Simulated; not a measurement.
Computed results, one entry a study. Some values are withheld and marked by numbers in brackets.

## Angle-resolved view of bilayer PbSnS2

The cell holds 8 atoms: 2 Sn, 4 S and 2 Pb. Its edges and angles: a = 4.100 Å, b = 4.425 Å, c = 23.840 Å, α = 90.0°, β = 90.0°, γ = 90.0°. It derives from SnPbS2. How the cell was made: sheets cut from a layered crystal; 2 sheets.; then relaxed. Regions: L1, 2 atoms (1 S and 1 Sn); L2, 2 atoms (1 Pb and 1 S); L3, 2 atoms (1 S and 1 Sn); rest, 2 atoms (1 S and 1 Pb). Vacuum lies along c.

```
method                        : DFT, LDA, plane-wave PAW, default files, scalar-relativistic
program                       : unnamed code
settings of one run           : cutoff 420 eV, 6×6×1 k-mesh, Fermi-Dirac occupations, smearing width 0.02 eV, photon energies (21.2, 150, 1486.7, 2150, 9251.7) eV, gaussian fwhm 0.2 eV, lorentzian fwhm at zero 0.2 eV, lorentzian slope 0.08 eV per eV, sample temperature 77 K, light unpolarised, analyser angle 60 deg from the beam (unpolarised) or the polarisation (linear), emission gaussian fwhm 0.3 eV, DOS method Gaussian, spectral half width 0.15 eV, supercell matrix ([1, 0, 0], [0, 1, 0], [0, 0, 1]), primitive lattice ([4.099936, 0.0, 0.0], [0.0, 4.425351, 0.0], [0.0, 0.0, 23.840082]) Å, paw, dipole on
cost                          : 3 runs, 2.4 min in all on 4 threads of Arm Neoverse V2, shared host (the runs of this entry)
notes                         : The program’s warnings: gradients without spin orbit and xc potential rough in thin density. Spin–orbit coupling is left out, which matters for the heavy atoms here. The affinity uses the Kohn–Sham gap, which is too small, so the true affinity is lower and the true ionisation potential usually higher.
ionisation potential          : [1]
electron affinity (Kohn–Sham) : 4.12 eV (slab's lowest empty level against the upper vacuum)
```

**Question.** What are the withheld values?

[1] ionisation potential (SnPbS2): 5.21 eV (upper face; lower face 4.24 eV). The valence top of bilayer PbSnS2 lies 5.21 eV (upper face; lower face 4.24 eV) below the vacuum and the lowest empty level 4.12 eV below the vacuum of the upper face.

[Logs are printed without paths, hosts, clocks, repeated set-up lines and the standing remarks that a program may print on its own settings, such as how far it seeks lower states.]

[Hosts, paths, dates, database ids (printed as entryN), source tags and the programs' standing remarks are cut or masked in the printed files.]

[Maps of the electrostatic potential energy from the program leave out the sawtooth potential of an applied field or a dipole correction, so their vacuum need not be flat; work functions include it.]
